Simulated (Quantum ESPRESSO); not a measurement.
# ZrO2 (Cubic zirconia): how pressure shifts the optical phonon

Aim: the Grüneisen parameter and the pressure coefficient of an optical mode of ZrO2 (Cubic zirconia).

Main program and level: Quantum ESPRESSO 7.5; DFT LDA, scalar-relativistic, plane waves, GBRV ultrasoft pseudopotentials.

The database entry behind the starting cell differs from later determinations by our own check (about 0.5 % short), so it need not match the best structure at ambient conditions.

### 1. The relaxed structure

The structure is cubic, space group Fm-3m (No. 225). The conventional cell has a = 5.029 Å, b = 5.029 Å, c = 5.029 Å, α = 90.00°, β = 90.00°, γ = 90.00°. Zr has 8 O at 2.18 Å nearest. Nearest to O lie 4 Zr at 2.18 Å. Farther neighbours and most contacts between anions are not listed.

Coordinates:

```cif
data_structure
_symmetry_space_group_name_H-M 'Fm-3m'
_symmetry_Int_Tables_number 225
_cell_length_a 5.0290
_cell_length_b 5.0290
_cell_length_c 5.0290
_cell_angle_alpha 90.000
_cell_angle_beta 90.000
_cell_angle_gamma 90.000
_cell_volume 127.19
loop_
_atom_site_label
_atom_site_type_symbol
_atom_site_symmetry_multiplicity
_atom_site_Wyckoff_symbol
_atom_site_fract_x
_atom_site_fract_y
_atom_site_fract_z
_atom_site_occupancy
Zr1 Zr 4 a 0.00000 0.00000 0.00000 1
O1 O 8 c 0.75000 0.25000 0.75000 1
```

This is the cell after its relaxation at this level of theory, not the database cell from which that began.

### 2. Runs at several volumes

The relaxed cell is scaled uniformly; in this structure symmetry fixes all atoms, so nothing has to be relaxed anew. Each volume gets a ground state and a response at Γ. The mode followed is the highest one without the macroscopic field, of symmetry T2g; longitudinal polar modes lie higher. Cutoff 55 Ry, k mesh 8×8×8.

From the response at V/V₀ = 0.94:

Log:

```text
[banners, grids, parts of the stress and lines that vanish by symmetry left out]
Program PHONON v.7.5
     Reading xml data from directory:

[...]
Exchange-correlation= PZ
                           (   1   1   0   0   0   0   0)
[...]
kinetic-energy cut-off    =      55.0000  Ry
     charge density cut-off    =     440.0000  Ry
     convergence threshold     =      1.0E-18
[...]
Exchange-correlation= PZ
                           (   1   1   0   0   0   0   0)
[...]
q = (   0.0000000   0.0000000   0.0000000 )
     49 Sym.Ops. (with q -> -q+G )
     G cutoff =  482.9628  (  31283 G-vectors)     FFT grid: ( 45, 45, 45)
     G cutoff =  241.4814  (  11017 G-vectors)  smooth grid: ( 32, 32, 32)
     number of k points=    29
[...]
Mode symmetry, O_h (m-3m)  point group:
[...]
Dielectric constant
[...]
End of electric fields calculation
          Dielectric constant in cartesian axis
          (       5.760209658       0.000000000       0.000000000 )
          (       0.000000000       5.760209658      -0.000000000 )
          (       0.000000000      -0.000000000       5.760209658 )
          Effective charges (d Force / dE) in cartesian axis without acoustic sum rule applied (asr)
           atom    1  Zr    Mean Z*:        5.76647
      Ex  (        5.76647        0.00000        0.00000 )
      Ey  (        0.00000        5.76647        0.00000 )
      Ez  (       -0.00000        0.00000        5.76647 )
           atom    2  O     Mean Z*:       -2.88253
      Ex  (       -2.88253       -0.00000       -0.00000 )
      Ey  (       -0.00000       -2.88253        0.00000 )
      Ez  (       -0.00000        0.00000       -2.88253 )
           atom    3  O     Mean Z*:       -2.88253
      Ex  (       -2.88253       -0.00000       -0.00000 )
      Ey  (       -0.00000       -2.88253        0.00000 )
      Ez  (       -0.00000       -0.00000       -2.88253 )
          Effective charges Sum: Mean:        0.00142
[...]
Effective charges (d Force / dE) in cartesian axis with asr applied:
           atom    1  Zr    Mean Z*:        5.76600
[...]
atom    2  O     Mean Z*:       -2.88300
[...]
atom    3  O     Mean Z*:       -2.88300
[...]
Representation #   1 modes #   1   2   3
[...]
End of self-consistent calculation
     Convergence has been achieved
     Representation #   2 modes #   4   5   6
[...]
End of self-consistent calculation
     Convergence has been achieved
     Representation #   3 modes #   7   8   9
[...]
End of self-consistent calculation
     Convergence has been achieved
[...]
Dielectric constant in cartesian axis
          (       5.760209658       0.000000000       0.000000000 )
          (       0.000000000       5.760209658      -0.000000000 )
          (       0.000000000      -0.000000000       5.760209658 )
          Effective charges (d Force / dE) in cartesian axis without acoustic sum rule applied (asr)
           atom    1  Zr    Mean Z*:        5.76647
      Ex  (        5.76647        0.00000        0.00000 )
      Ey  (        0.00000        5.76647        0.00000 )
      Ez  (       -0.00000        0.00000        5.76647 )
           atom    2  O     Mean Z*:       -2.88253
      Ex  (       -2.88253       -0.00000       -0.00000 )
      Ey  (       -0.00000       -2.88253        0.00000 )
      Ez  (       -0.00000        0.00000       -2.88253 )
           atom    3  O     Mean Z*:       -2.88253
      Ex  (       -2.88253       -0.00000       -0.00000 )
      Ey  (       -0.00000       -2.88253        0.00000 )
      Ez  (       -0.00000       -0.00000       -2.88253 )
          Effective charges Sum: Mean:        0.00142
[...]
Effective charges (d Force / dE) in cartesian axis with asr applied:
           atom    1  Zr    Mean Z*:        5.76600
[...]
atom    2  O     Mean Z*:       -2.88300
[...]
atom    3  O     Mean Z*:       -2.88300
[...]
q = (    0.000000000   0.000000000   0.000000000 )
[...]
freq (    1) =      -0.285973 [THz] =      -9.539039 [cm-1]
     freq (    2) =      -0.285973 [THz] =      -9.539039 [cm-1]
     freq (    3) =      -0.285973 [THz] =      -9.539039 [cm-1]
     freq (    4) =       9.925496 [THz] =     331.078902 [cm-1]
     freq (    5) =       9.925496 [THz] =     331.078902 [cm-1]
     freq (    6) =       9.925496 [THz] =     331.078902 [cm-1]
     freq (    7) =      19.124679 [THz] =     637.930636 [cm-1]
     freq (    8) =      19.124679 [THz] =     637.930636 [cm-1]
     freq (    9) =      19.124679 [THz] =     637.930636 [cm-1]
[...]
Mode symmetry, O_h (m-3m)  point group:
     freq (   1-   3) =         -9.5  [cm-1]   --> T_1u G_15  G_4- I
     freq (   4-   6) =        331.1  [cm-1]   --> T_1u G_15  G_4- I
     freq (   7-   9) =        637.9  [cm-1]   --> T_2g G_25' G_5+ R

   JOB DONE.
```

One volume, V/V₀ = 1, is held back as a test.

| V/V₀ | volume (Å³/atom) | pressure (GPa) | ω (cm⁻¹) |
| --- | --- | --- | --- |
| 0.94 | 9.963 | 18.83 | 637.93 |
| 0.97 | 10.281 | 8.57 | 609.08 |
| 1 | 10.599 | -0.20 | held back |
| 1.03 | 10.917 | -7.71 | 556.11 |
| 1.06 | 11.235 | -14.13 | 531.58 |

### 3. The fit

The mode Grüneisen parameter is γ = −d ln ω / d ln V.

```
ln(V/V₀)    ln ω
 -0.0619  6.4582
 -0.0305  6.4119
  0.0296  6.3210
  0.0583  6.2759
```

A straight line through these points has the slope -1.517, so γ = 1.52; at V/V₀ = 1 it predicts ω = exp(6.3650 + 0.0000) = 581.17 cm⁻¹.

A parabola of pressure against ln V through V/V₀ = 0.97, 1 and 1.03 gives the bulk modulus B = −dP/d ln V = 271 GPa at V₀. With ω₀ from the fitted line the pressure coefficient follows as dω/dP = γ ω₀ / B = 1.52 × 581.2 / 271 = 3.26 cm⁻¹/GPa.

### 4. The run that was held back

Log:

```text
[banners, grids, parts of the stress and lines that vanish by symmetry left out]
[banner, memory and clock lines left out]
Program PHONON v.7.5

[...]
Exchange-correlation= PZ
                           (   1   1   0   0   0   0   0)
[...]
kinetic-energy cut-off    =      55.0000  Ry
     charge density cut-off    =     440.0000  Ry
     convergence threshold     =      1.0E-18
[...]
Exchange-correlation= PZ
                           (   1   1   0   0   0   0   0)
[...]
q = (   0.0000000   0.0000000   0.0000000 )
     49 Sym.Ops. (with q -> -q+G )
     G cutoff =  503.3018  (  33487 G-vectors)     FFT grid: ( 45, 45, 45)
     G cutoff =  251.6509  (  11791 G-vectors)  smooth grid: ( 32, 32, 32)
     number of k points=    29
[...]
Mode symmetry, O_h (m-3m)  point group:
[...]
Dielectric constant
[...]
End of electric fields calculation
          Dielectric constant in cartesian axis
          (       5.803493641      -0.000000000       0.000000000 )
          (       0.000000000       5.803493641       0.000000000 )
          (      -0.000000000      -0.000000000       5.803493641 )
          Effective charges (d Force / dE) in cartesian axis without acoustic sum rule applied (asr)
           atom    1  Zr    Mean Z*:        5.74332
      Ex  (        5.74332        0.00000       -0.00000 )
      Ey  (        0.00000        5.74332        0.00000 )
      Ez  (        0.00000       -0.00000        5.74332 )
           atom    2  O     Mean Z*:       -2.87093
      Ex  (       -2.87093        0.00000        0.00000 )
[...]
(      -0.000000000      -0.000000000       5.803493641 )
          Effective charges (d Force / dE) in cartesian axis without acoustic sum rule applied (asr)
           atom    1  Zr    Mean Z*:        5.74332
      Ex  (        5.74332        0.00000       -0.00000 )
      Ey  (        0.00000        5.74332        0.00000 )
      Ez  (        0.00000       -0.00000        5.74332 )
           atom    2  O     Mean Z*:       -2.87093
      Ex  (       -2.87093        0.00000        0.00000 )
      Ey  (        0.00000       -2.87093       -0.00000 )
      Ez  (       -0.00000       -0.00000       -2.87093 )
           atom    3  O     Mean Z*:       -2.87093
      Ex  (       -2.87093        0.00000        0.00000 )
      Ey  (        0.00000       -2.87093       -0.00000 )
      Ez  (        0.00000       -0.00000       -2.87093 )
          Effective charges Sum: Mean:        0.00147
[...]
Effective charges (d Force / dE) in cartesian axis with asr applied:
           atom    1  Zr    Mean Z*:        5.74283
[...]
atom    2  O     Mean Z*:       -2.87142
[...]
atom    3  O     Mean Z*:       -2.87142
[...]
q = (    0.000000000   0.000000000   0.000000000 )
[...]
freq (    1) =      -0.266560 [THz] =      -8.891500 [cm-1]
     freq (    2) =      -0.266560 [THz] =      -8.891500 [cm-1]
     freq (    3) =      -0.266560 [THz] =      -8.891500 [cm-1]
     freq (    4) =       7.915501 [THz] =     264.032708 [cm-1]
     freq (    5) =       7.915501 [THz] =     264.032708 [cm-1]
     freq (    6) =       7.915501 [THz] =     264.032708 [cm-1]
     freq (    7) =      17.442011 [THz] =     581.802872 [cm-1]
     freq (    8) =      17.442011 [THz] =     581.802872 [cm-1]
     freq (    9) =      17.442011 [THz] =     581.802872 [cm-1]
[...]
Mode symmetry, O_h (m-3m)  point group:
     freq (   1-   3) =         -8.9  [cm-1]   --> T_1u G_15  G_4- I
     freq (   4-   6) =        264.0  [cm-1]   --> T_1u G_15  G_4- I
     freq (   7-   9) =        581.8  [cm-1]   --> T_2g G_25' G_5+ R
```

It gives 581.80 cm⁻¹ against the predicted 581.17 cm⁻¹, a miss of 0.6 cm⁻¹.

### 5. Summary of results

```json
{"mode Grüneisen parameter": "1.517", "bulk modulus": "271 GPa", "pressure coefficient": "3.26 cm⁻¹/GPa"}
```

The highest optical mode of ZrO2 (Cubic zirconia) without the LO-TO term stiffens by 3.26 cm⁻¹ a GPa near the relaxed volume, with γ = 1.52. The power law meets all 5 runs within 0.11 %; between neighbouring volumes γ runs from 1.47 to 1.57. Such a coefficient turns a measured shift of this mode into a hydrostatic stress; uniaxial or biaxial stress splits the mode and needs deformation potentials. These are harmonic values at zero temperature for the structure held cubic, which a run at Γ can't show to be stable; the bulk modulus rests on three points.

Measured cost of this study's runs, whether or not they are used above (LDA, ZrO2, 3 atoms, k-mesh 8×8×8, cutoff 55 Ry), all on 4 MPI ranks of AMD EPYC 7B13 (Zen 3), shared host:

| program | run | runs | wall time |
| --- | --- | --- | --- |
| Quantum ESPRESSO's pw.x | SCF | 5 | 6.4 to 7.1 s each |
| Quantum ESPRESSO's ph.x | phonons by linear response | 5 | 78 to 98 s each |

Each time is that of one step. Some steps read the files of earlier runs, which need not all be listed here.

[Host names and launcher messages were left out of these logs when they were recorded.]

[Logs are printed without paths, hosts, clocks, repeated set-up lines and the standing remarks that a program may print on its own settings, such as how far it seeks lower states.]

[Hosts, paths, dates, database ids (printed as entryN), source tags and the programs' standing remarks are cut or masked in the printed files.]
